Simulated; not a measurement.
## How well the gap of WO3 (P4/nmm) can be computed

Wanted: the gap of WO3 (P4/nmm) by functionals, hybrids and G0W0, carried to the basis limit, with what remains uncertain.

Calculated with an electronic-structure code; density functionals, hybrids, G0W0, plane waves, PAW.

The database entry behind the starting cell lists a temperature of 1200 K, so it need not match the best structure at ambient conditions.

### Step 1. Starting point

It takes space group P4/nmm (No. 129, tetragonal). Conventional cell: a = 5.303 Å, b = 5.303 Å, c = 3.935 Å, α = 90.00°, β = 90.00°, γ = 90.00°. Nearest to W lie 6 O at 1.73 to 2.21 Å. Nearest to O lie 2 W at 1.89 Å. O has 2 W at 1.73 to 2.21 Å nearest. Farther neighbours and most contacts between anions are not listed.

The cell and positions come from the Crystallography Open Database and are kept as given unless a step says otherwise. Spin-orbit coupling is left out unless a step names it. The default PAW set here is soft_2. Its files were made with PBE.

### Step 2. LDA bands

The cheap functional maps the bands first; the places of the edges decide which points the dearer methods must see.

This step: DFT, LDA, plane waves, PAW.

Contents of input.yaml:

```yaml
crystal:
  lattice:
    - [5.3031, 0.0, 0.0]
    - [0.0, 5.3031, 0.0]
    - [0.0, 0.0, 3.9348]
  atoms:
    - { symbol: W, position: [0.5, 0.0, 0.9336] }
    - { symbol: W, position: [0.0, 0.5, 0.0664] }
    - { symbol: O, position: [0.25, 0.75, 0.0] }
    - { symbol: O, position: [0.75, 0.75, 0.0] }
    - { symbol: O, position: [0.75, 0.25, 0.0] }
    - { symbol: O, position: [0.25, 0.25, 0.0] }
    - { symbol: O, position: [0.5, 0.0, 0.494] }
    - { symbol: O, position: [0.0, 0.5, 0.506] }
kpoints:
  mp_grid: { grid: [4, 4, 6] }
  band_path:
    path:
      - [[0.0, 0.0, 0.0], [0.0, 0.5, 0.0], [0.5, 0.5, 0.0], [0.0, 0.0, 0.0], [0.0, 0.0, 0.5], [0.0, 0.5, 0.5], [0.5, 0.5, 0.5], [0.0, 0.0, 0.5]]
      - [[0.0, 0.5, 0.0], [0.0, 0.5, 0.5]]
      - [[0.5, 0.5, 0.0], [0.5, 0.5, 0.5]]
    npoints: 10
hamiltonian:
  xc: lda
scf:
  occupations: { method: fermi_dirac, width: 0.02 }
  n_extra_bands: 6
output:
  eigenvalues: true
  write_density: true
  write_potential: true
  elf: true
  volumetric_format: npy
```

The run is started by

```
dft run input.yaml --threads 3 --pin off --max-ram 64512MiB --backend cuda --events-out ev --progress --plain --runs-dir out --devices 1 --max-vram 24GiB  # rebuilt from the run's record
```

Numbers of over 12 decimals in the logs are rounded to 6 here.

Log:

```text
scf.n_extra_bands = 6 over 32 filled bands (N_el = 64.0): the run solves 38 bands
GPUs: using 1 of 1 available (devices: 1).
Engine: dft, x86_64-unknown-linux-gnu
Pseudopotentials: kind: paw
Pseudopotential: W, paw, valence charge 14, recommended cutoff 420 eV (normal), W.paw
Pseudopotential: O, paw, valence charge 6, recommended cutoff 420 eV (normal), O.paw
Functional definition: SPW92
  exchange = slater_x
  correlation = pw_c
device memory: the entry about to start is reckoned to put 1.6 GiB on a device that reports 62.5 GiB free (of which the cap on the GPU budget leaves the run 24.0 GiB)
GPU FFT provider: cuFFT
GPU libraries: cuBLAS 13.8.1, cuFFT 12.4.0, cuSOLVER 12.3.2
Crystal: 8 atoms, lattice volume = 110.658 Å³
Basis set: ecut = 420 eV, 2141 PW (Γ)
Bands: 38, of which v1, the nominal top of the filled ones, is band 32 counted from 1 (31 counted from 0)
Symmetry: 16 space group operations
Space group: P4/nmm (ITA 129), of the structure as read, at distance tolerance 4.8e-5 Å
k-points: 24 of 96
Non-local potential: W, projectors of the file, l = 0: 3, l = 1: 2, l = 2: 2, l = 3: 1
Non-local potential: O, projectors of the file, l = 0: 2, l = 1: 2, l = 2: 1
PAW form: soft (Blöchl's): semilocal exchange-correlation on the pseudo side does not see the compensation charge
PAW frozen core: W, regenerated for the run's functional, and the local potential with it (the file was generated under x = pbe(κ = 0.804, μ = 0.219515), c = pbe(β = 0.066725))
PAW frozen core: O, regenerated for the run's functional, and the local potential with it (the file was generated under x = pbe(κ = 0.804, μ = 0.219515), c = pbe(β = 0.066725))
PAW one-centre angular grid: W, 590 points (default); XC on 64 Gauss nodes
PAW one-centre angular grid: O, 110 points (default); XC on 64 Gauss nodes
Initial density: superposition of atomic densities (neutral atoms: chi_scale 0, normalization atom), corrected by the library's trained network
Initial wavefunctions: pseudopotential atomic-orbital guess
GPU buffer pool allocated for 34992 grid points (all kernels)
GPU transforms: local potential and band sums: pruned to the plane-wave sphere, on 36×36×27
Functional: x = slater, c = lda
SCF iter   1: F=—  HF=-23593.504415 eV  |F-HF|=—  |Δ(HF+E_count)|=         —  Δρ=1.92e-2  dr2=3.97e-1  ethr=1.77e-3  ⟨swp⟩=6.2  Hψ=3607  notcnv=0
preconditioner: auto → Resta (q_TF=auto, 2.490 Å⁻¹)  ε∞=6.4  [insulator: Δε(μ)=0.213 eV  Ē_g=10.496 eV  σ=0.020 eV  W_gap=0.99  n_scr=30 (ndim 8)  ℏωp=24.5 eV  f_vac=0.199  D(μ)=0.05/eV (n_scr^D=0)  ε∞_Penn≈6.4]
SCF iter   2: F=—  HF=-23593.427653 eV  |F-HF|=—  |Δ(HF+E_count)|=   7.68e-2  Δρ=6.98e-3  dr2=3.90e-2  ethr=6.21e-4  ⟨swp⟩=2.0  Hψ=1646  notcnv=0  defer=24
SCF iter   3: F=—  HF=-23593.419663 eV  |F-HF|=—  |Δ(HF+E_count)|=   7.99e-3  Δρ=2.29e-3  dr2=3.63e-3  ethr=6.10e-5  ⟨swp⟩=2.0  Hψ=1449  notcnv=0  defer=24
SCF iter   4: F=—  HF=-23593.418952 eV  |F-HF|=—  |Δ(HF+E_count)|=   7.11e-4  Δρ=1.02e-3  dr2=1.08e-3  ethr=5.67e-6  ⟨swp⟩=2.2  Hψ=1591  notcnv=0  defer=24
SCF iter   5: F=—  HF=-23593.418873 eV  |F-HF|=—  |Δ(HF+E_count)|=   7.90e-5  Δρ=2.25e-4  dr2=6.83e-5  ethr=1.69e-6  ⟨swp⟩=2.0  Hψ=1305  notcnv=0  defer=24
SCF iter   6: F=—  HF=-23593.418935 eV  |F-HF|=—  |Δ(HF+E_count)|=   6.23e-5  Δρ=7.69e-5  dr2=1.22e-5  ethr=1.07e-7  ⟨swp⟩=2.5  Hψ=1640  notcnv=0  defer=23
SCF iter   7: F=—  HF=-23593.418939 eV  |F-HF|=—  |Δ(HF+E_count)|=   3.92e-6  Δρ=3.02e-5  dr2=1.57e-6  ethr=1.90e-8  ⟨swp⟩=2.6  Hψ=1262  notcnv=0  defer=23
SCF iter   8: F=-23593.418941 eV  HF=-23593.418941 eV  |F-HF|=5.83e-8  |Δ(HF+E_count)|=   1.45e-6  Δρ=5.85e-6  dr2=3.98e-8  ethr=1.56e-10  ⟨swp⟩=6.4  Hψ=3105  notcnv=0
SCF 1 converged in 8 iterations: F = -23593.418941 eV  dr2 = 3.98e-8
[...]
device memory: the entry about to start is reckoned to put 4.3 GiB on a device that reports 62.5 GiB free (of which the cap on the GPU budget leaves the run 24.0 GiB)
NSCF: frozen V_eff on 93 k-points, pencils in batches of 32, up to order 168
SCF converged after 8 iterations
Free energy (F): -23593.418941 eV
Harris-Foulkes:  -23593.418941 eV  (|F-HF|=5.83e-8)
Internal energy: -23593.418941 eV  (E = F + TS)
E sigma→0 (E₀):  -23593.418941 eV
Entropy (-TS):   -0.000000 eV (-0.000 meV/atom)
Fermi energy:    6.089423 eV
--- Per-component energies (eV) ---
  E_band       = -721.020726
  E_kinetic    = 1935.367335
  E_local      = -5477.020879  (includes V_loc(G=0)·N_el)
  E_nonlocal   = 306.885933
  E_hartree    = 2009.561345
  E_xc         = -957.213071
  E_vxc        = -1026.768285  (∫ρ·V_xc dr)
  E_paw        = -17500.448367  (= ΣΔE_a)
  E_vpaw       = -478.622630  (= ΣTr[D̂ρ^β])
  E_aug_tail   = 0.015075  (compensation charges beyond the density's cutoff)
  E_ewald      = -3911.714148
  E_core_change = 1.147835  (= ΣΔE_core)
  E_smearing   = -0.000000  (= −TS)
  E_closure    = 0.000000  (closes the sum)
  Σ components = -23593.418941   (vs F -23593.418941, Δ=0.00e0)
--- Band table (eV; the first three rows and the last of 24) ---
  k-point 0: bands = [... 28 lower, 4.5824, 4.6656, 4.6656, 5.8220, 6.3465, 7.3678, 7.3678, 10.7608, ... 2 higher]
  k-point 1: bands = [... 28 lower, 4.5210, 4.6671, 4.6671, 5.8245, 6.3501, 8.0085, 8.0085, 10.9111, ... 2 higher]
  k-point 2: bands = [... 28 lower, 4.6551, 5.1634, 5.1634, 5.8276, 6.3567, 9.1538, 9.1538, 11.2313, ... 2 higher]
  k-point 23: bands = [... 28 lower, 3.9571, 3.9571, 5.4404, 5.4404, 9.7270, 9.7270, 9.8805, 9.8805, ... 2 higher]
```

The job ended after 5.8 s (1 × NVIDIA H100 80GB HBM3 (shared by 3 runs) with 3 threads of AMD EPYC 7R13 (Zen 3), shared host; peak memory 1 GiB).

This step gave:

* filled bands: 32
* gap: 0.5169 eV
* valence top at: Z
* conduction bottom at: Γ
* least direct gap: 0.5244 eV

The gap is indirect, with the least direct gap 0.008 eV higher.

Electronic bands along the path, in eV, zero at the top of the highest nominally filled band:

| point | band 29 | band 30 | band 31 | band 32 | band 33 | band 34 | band 35 | band 36 |
| --- | --- | --- | --- | --- | --- | --- | --- | --- |
| Γ | -1.25 | -1.16 | -1.16 | -0.01 | 0.52 | 1.54 | 1.54 | 4.93 |
| halfway | -1.78 | -1.64 | -1.18 | -0.29 | 1.73 | 2.05 | 2.23 | 4.37 |
| X | -2.02 | -2.02 | -0.82 | -0.82 | 3.12 | 3.12 | 3.46 | 3.46 |
| halfway | -1.81 | -1.81 | -1.33 | -1.33 | 2.20 | 2.20 | 3.75 | 3.75 |
| M | -1.65 | -1.65 | -1.48 | -1.48 | 1.69 | 1.69 | 4.06 | 4.06 |
| halfway | -1.65 | -1.53 | -1.43 | -0.71 | 1.62 | 2.55 | 3.32 | 3.32 |
| Γ | -1.25 | -1.16 | -1.16 | -0.01 | 0.52 | 1.54 | 1.54 | 4.93 |
| halfway | -1.18 | -1.00 | -1.00 | 0.00 | 0.52 | 2.76 | 2.76 | 5.22 |
| Z | -1.17 | -0.36 | -0.36 | 0.00 | 0.53 | 3.87 | 3.87 | 5.40 |
| halfway | -1.16 | -0.52 | -0.43 | -0.28 | 1.72 | 4.01 | 4.09 | 4.80 |
| R | -0.89 | -0.89 | -0.67 | -0.67 | 3.38 | 3.38 | 4.52 | 4.52 |
| halfway | -1.41 | -1.41 | -0.48 | -0.48 | 3.74 | 3.74 | 4.07 | 4.07 |
| A | -1.87 | -1.87 | -0.39 | -0.39 | 3.90 | 3.90 | 4.05 | 4.05 |
| halfway | -0.82 | -0.80 | -0.67 | -0.38 | 2.54 | 3.88 | 4.56 | 4.58 |
| Z | -1.17 | -0.36 | -0.36 | 0.00 | 0.53 | 3.87 | 3.87 | 5.40 |
| jump to X | -2.02 | -2.02 | -0.82 | -0.82 | 3.12 | 3.12 | 3.46 | 3.46 |
| halfway | -1.18 | -1.18 | -0.79 | -0.79 | 3.33 | 3.33 | 3.84 | 3.84 |
| R | -0.89 | -0.89 | -0.67 | -0.67 | 3.38 | 3.38 | 4.52 | 4.52 |
| jump to M | -1.65 | -1.65 | -1.48 | -1.48 | 1.69 | 1.69 | 4.06 | 4.06 |
| halfway | -1.71 | -1.71 | -1.01 | -1.01 | 2.84 | 2.84 | 4.05 | 4.05 |
| A | -1.87 | -1.87 | -0.39 | -0.39 | 3.90 | 3.90 | 4.05 | 4.05 |

Electrostatic potential energy in the ac plane at fractional y = 0.000, with atoms of W and O within 0.2 Å of it. With pseudopotentials it is smooth inside the atoms' cores, unlike the true potential.

Values in eV, 11 rows by 15 columns, each cell a mean:
```
 13  13  12   9   0 -28 -54 -57 -57 -46 -12   5  10  12  13
 13  13  12   9   2 -20 -46 -55 -53 -36  -7   6  11  12  13
 13  13  12  10   6  -4 -22 -33 -30 -14   2   8  11  13  13
 13  13  12  12  10   5  -7 -21 -16   0   8  11  12  13  13
 13  13  13  12  11   6 -22 -40 -35  -8  10  12  13  13  13
 13  13  13  13  12   5 -28 -49 -42 -13  11  13  13  13  13
 13  13  13  13  12   9 -11 -28 -23   0  11  12  13  13  13
 13  13  13  12  11   9   5  -1   1   7  10  12  13  13  13
 13  13  13  12   9   5  -2  -6  -5   1   7  10  12  13  13
 13  13  12  10   6  -6 -24 -36 -33 -16   1   8  11  13  13
 13  13  12   9   3 -21 -48 -57 -55 -38  -8   7  11  12  13
```
Columns run along a (5.3 Å; values clipped at the 3rd and 97th percentile), rows up along c (3.9 Å). Atoms in or near the plane, at fractional coordinates: W at (0.50, 0.93), O at (0.50, 0.49).

Valence density in the ac plane at fractional y = 0.000, with atoms of W and O within 0.2 Å of it. It is the smooth field of the valence electrons, not physical close to the nuclei.

Values in e/Å³, 11 rows by 15 columns, each cell a mean:
```
0.0 0.0 0.1 0.2 0.3 1.7 4.7 4.4 4.9 3.6 0.7 0.2 0.1 0.1 0.0
0.0 0.0 0.1 0.1 0.2 1.1 3.6 4.8 4.6 2.5 0.5 0.2 0.1 0.0 0.0
0.0 0.0 0.0 0.1 0.1 0.5 1.5 2.5 2.2 1.0 0.3 0.1 0.0 0.0 0.0
0.0 0.0 0.0 0.0 0.1 0.4 1.3 2.3 1.9 0.8 0.2 0.1 0.0 0.0 0.0
0.0 0.0 0.0 0.0 0.1 0.7 2.8 5.4 4.6 1.5 0.3 0.1 0.0 0.0 0.0
0.0 0.0 0.0 0.0 0.1 0.7 3.6 6.8 5.8 1.9 0.3 0.1 0.0 0.0 0.0
0.0 0.0 0.0 0.0 0.1 0.4 1.8 3.6 3.0 1.0 0.2 0.1 0.0 0.0 0.0
0.0 0.0 0.0 0.0 0.1 0.2 0.6 1.0 0.9 0.4 0.1 0.1 0.0 0.0 0.0
0.0 0.0 0.0 0.1 0.1 0.2 0.4 0.7 0.6 0.3 0.1 0.1 0.1 0.0 0.0
0.0 0.0 0.1 0.1 0.2 0.5 1.5 2.6 2.2 0.9 0.3 0.2 0.1 0.0 0.0
0.0 0.0 0.1 0.2 0.3 1.2 3.8 5.1 4.9 2.6 0.6 0.2 0.1 0.1 0.0
```
Columns run along a (5.3 Å), rows up along c (3.9 Å). Atoms in or near the plane, at fractional coordinates: W at (0.50, 0.93), O at (0.50, 0.49).

### Step 3. LDA+SOC

The many-body steps leave out spin-orbit coupling, so its effect is taken from a two-component run, with twice the bands.

This step: DFT, LDA with spin-orbit coupling, plane waves, PAW.

input.yaml, the sections that differ from step 2:

```yaml
kpoints:
  mp_grid: { grid: [4, 4, 6] }
  band_path:
    path:
      - [0.0, 0.0, 0.0]
      - [0.0, 0.5, 0.0]
      - [0.5, 0.5, 0.0]
      - [0.0, 0.0, 0.5]
      - [0.0, 0.5, 0.5]
      - [0.5, 0.5, 0.5]
    npoints: 1
scf:
  occupations: { method: fermi_dirac, width: 0.02 }
  n_extra_bands: 12
magnetization:
  noncollinear: true
  spin_orbit: true
# crystal, hamiltonian, output: as in step 2
```

Log:

```text
[...]
GPUs: using 1 of 1 available (devices: 1).
[...]
non-collinear run that drives no moment, with spin-orbit: no starting moment large enough to seed its density (crystal.atoms[].spin), no starting occupations that ask for one, no magnetisation constraint and no magnetic field, so the semilocal B_xc is pinned to zero
[...]
GPU FFT provider: cuFFT
[...]
k-point 0: bands = [... 60 lower, 4.7108, 4.7108, 5.8195, 5.8195, 6.3023, 6.3023, 7.2047, 7.2047, ... 8 higher]
  k-point 1: bands = [... 60 lower, 4.7098, 4.7098, 5.8220, 5.8220, 6.3237, 6.3237, 7.8561, 7.8561, ... 8 higher]
  k-point 2: bands = [... 60 lower, 5.1748, 5.1748, 5.8251, 5.8251, 6.3415, 6.3415, 9.0046, 9.0046, ... 8 higher]
  k-point 23: bands = [... 60 lower, 5.4398, 5.4398, 5.4398, 5.4398, 9.6197, 9.6197, 9.6197, 9.6197, ... 8 higher]
[key lines of the parts left out:]
SCF converged after 10 iterations
Magnetization: |M| = 0.0000 μB,  M = (+0.0000, +0.0000, +0.0000) μB
Free energy (F): -23640.680346 eV
Fermi energy:    6.073576 eV
```

It took 4.5 s on 1 × NVIDIA H100 80GB HBM3 (shared by 3 runs) with 3 threads; peak memory 1.1 GiB; 7.6 s of CPU time.

Numbers from this step:

* gap: 0.4750 eV
* valence top at: Z
* conduction bottom at: Γ
* least direct gap: 0.4828 eV

The gap stands −0.04 eV against LDA.

### Step 4. HSE06

The screened hybrid is the usual rung above semilocal functionals: a quarter of exact exchange, cut off beyond a few ångström.

This step: DFT, HSE06, plane waves, PAW.

Edit input.yaml of step 3 so:

```diff
@@ -15,3 +15,3 @@
 kpoints:
-  mp_grid: { grid: [4, 4, 6] }
+  mp_grid: { grid: [4, 4, 4] }
   band_path:
@@ -26,14 +26,7 @@
 hamiltonian:
-  xc: lda
+  xc: hse06
 scf:
-  occupations: { method: fermi_dirac, width: 0.02 }
-  n_extra_bands: 12
-magnetization:
-  noncollinear: true
-  spin_orbit: true
+  occupations: { method: fixed }
+  n_extra_bands: 6
 output:
   eigenvalues: true
-  write_density: true
-  write_potential: true
-  elf: true
-  volumetric_format: npy
```

Log:

```text
[...]
GPUs: using 1 of 1 available (devices: 1).
[...]
davidson cushion auto → on  (no smearing: the cushion is to keep the highest requested band from converging to the state above it; pin scf.eigensolver.cushion to override)
[...]
GPU FFT provider: cuFFT
GPU libraries: cuBLAS 13.8.1, cuFFT 12.4.0, cuSOLVER 12.3.2
Crystal: 8 atoms, lattice volume = 110.658 Å³
Basis set: ecut = 420 eV, 2141 PW (Γ)
[...]
Fermi energy:    5.151097 eV
[...]
--- Band table (eV; the first three rows and the last of 18) ---
  k-point 0: bands = [... 28 lower, 3.7971, 3.9482, 3.9482, 5.1437, 6.8996, 7.9728, 7.9728, 11.4603, ... 2 higher]
  k-point 1: bands = [... 28 lower, 3.9023, 4.0880, 4.0880, 5.1477, 6.9087, 9.2508, 9.2508, 11.9831, ... 2 higher]
  k-point 2: bands = [... 28 lower, 3.9322, 4.7444, 4.7444, 5.1511, 6.9169, 10.4538, 10.4538, 12.0945, ... 2 higher]
  k-point 17: bands = [... 28 lower, 3.1302, 3.1302, 4.7092, 4.7092, 10.4862, 10.4862, 10.6933, 10.6933, ... 2 higher]
[key lines of the parts left out:]
Free energy (F): -24176.465120 eV
```

Wall time 22 s (1 × NVIDIA H100 80GB HBM3 (shared by 3 runs) with 3 threads); peak memory 1.5 GiB; 35 s of CPU time.

Numbers from this step:

| Item | Value |
| --- | --- |
| gap | 1.749 eV |
| valence top at | Z |
| conduction bottom at | Γ |
| least direct gap | 1.756 eV |

The gap stands +1.23 eV against LDA.

### Step 5. PBE0

PBE0 differs from HSE06 by long-range exchange, so the pair shows what that tail is worth.

This step: DFT, PBE0, plane waves, PAW.

Edit input.yaml of step 4 so:

```diff
@@ -26,3 +26,3 @@
 hamiltonian:
-  xc: hse06
+  xc: pbe0
 scf:
```

Log:

```text
[...]
GPUs: using 1 of 1 available (devices: 1).
[...]
GPU FFT provider: cuFFT
GPU libraries: cuBLAS 13.8.1, cuFFT 12.4.0, cuSOLVER 12.3.2
Crystal: 8 atoms, lattice volume = 110.658 Å³
Basis set: ecut = 420 eV, 2141 PW (Γ)
Bands: 38, of which v1, the nominal top of the filled ones, is band 32 counted from 1 (31 counted from 0)
Symmetry: 16 space group operations
[...]
k-points: 18 of 64
[...]
Fermi energy:    4.757063 eV
[...]
--- Band table (eV; the first three rows and the last of 18) ---
  k-point 0: bands = [... 28 lower, 3.4240, 3.5826, 3.5826, 4.7506, 7.2343, 8.3264, 8.3264, 11.8288, ... 2 higher]
  k-point 1: bands = [... 28 lower, 3.5294, 3.7007, 3.7007, 4.7540, 7.2440, 9.6243, 9.6243, 12.3848, ... 2 higher]
  k-point 2: bands = [... 28 lower, 3.5657, 4.3524, 4.3524, 4.7571, 7.2527, 10.8428, 10.8428, 12.4680, ... 2 higher]
  k-point 17: bands = [... 28 lower, 2.7312, 2.7312, 4.3165, 4.3165, 10.8754, 10.8754, 11.0934, 11.0934, ... 2 higher]
[key lines of the parts left out:]
Free energy (F): -24172.032163 eV
```

Run time: 30 s. Hardware: 1 × NVIDIA H100 80GB HBM3 (shared by 3 runs) with 3 threads; peak memory 1.5 GiB.

This step gave:

```yaml
gap: 2.477 eV
valence_top_at: Z
conduction_bottom_at: Γ
least_direct_gap: 2.484 eV
```

The gap stands +1.96 eV against LDA.

[end of part 1 of 3]

[Paths, hosts, dates, memory and timing lines, banners, echoed tables and standing remarks are left out of the program output.]

[Logs are printed without paths, hosts, clocks, repeated set-up lines and the standing remarks that a program may print on its own settings, such as how far it seeks lower states.]

[Runs of the session that timed out or met a known fault of the program may be left out.]

[Cells called generated may have been cut or substituted from an entry of the Crystallography Open Database or the Materials Project.]

[Hosts, paths, dates, database ids (printed as entryN), source tags and the programs' standing remarks are cut or masked in the printed files.]
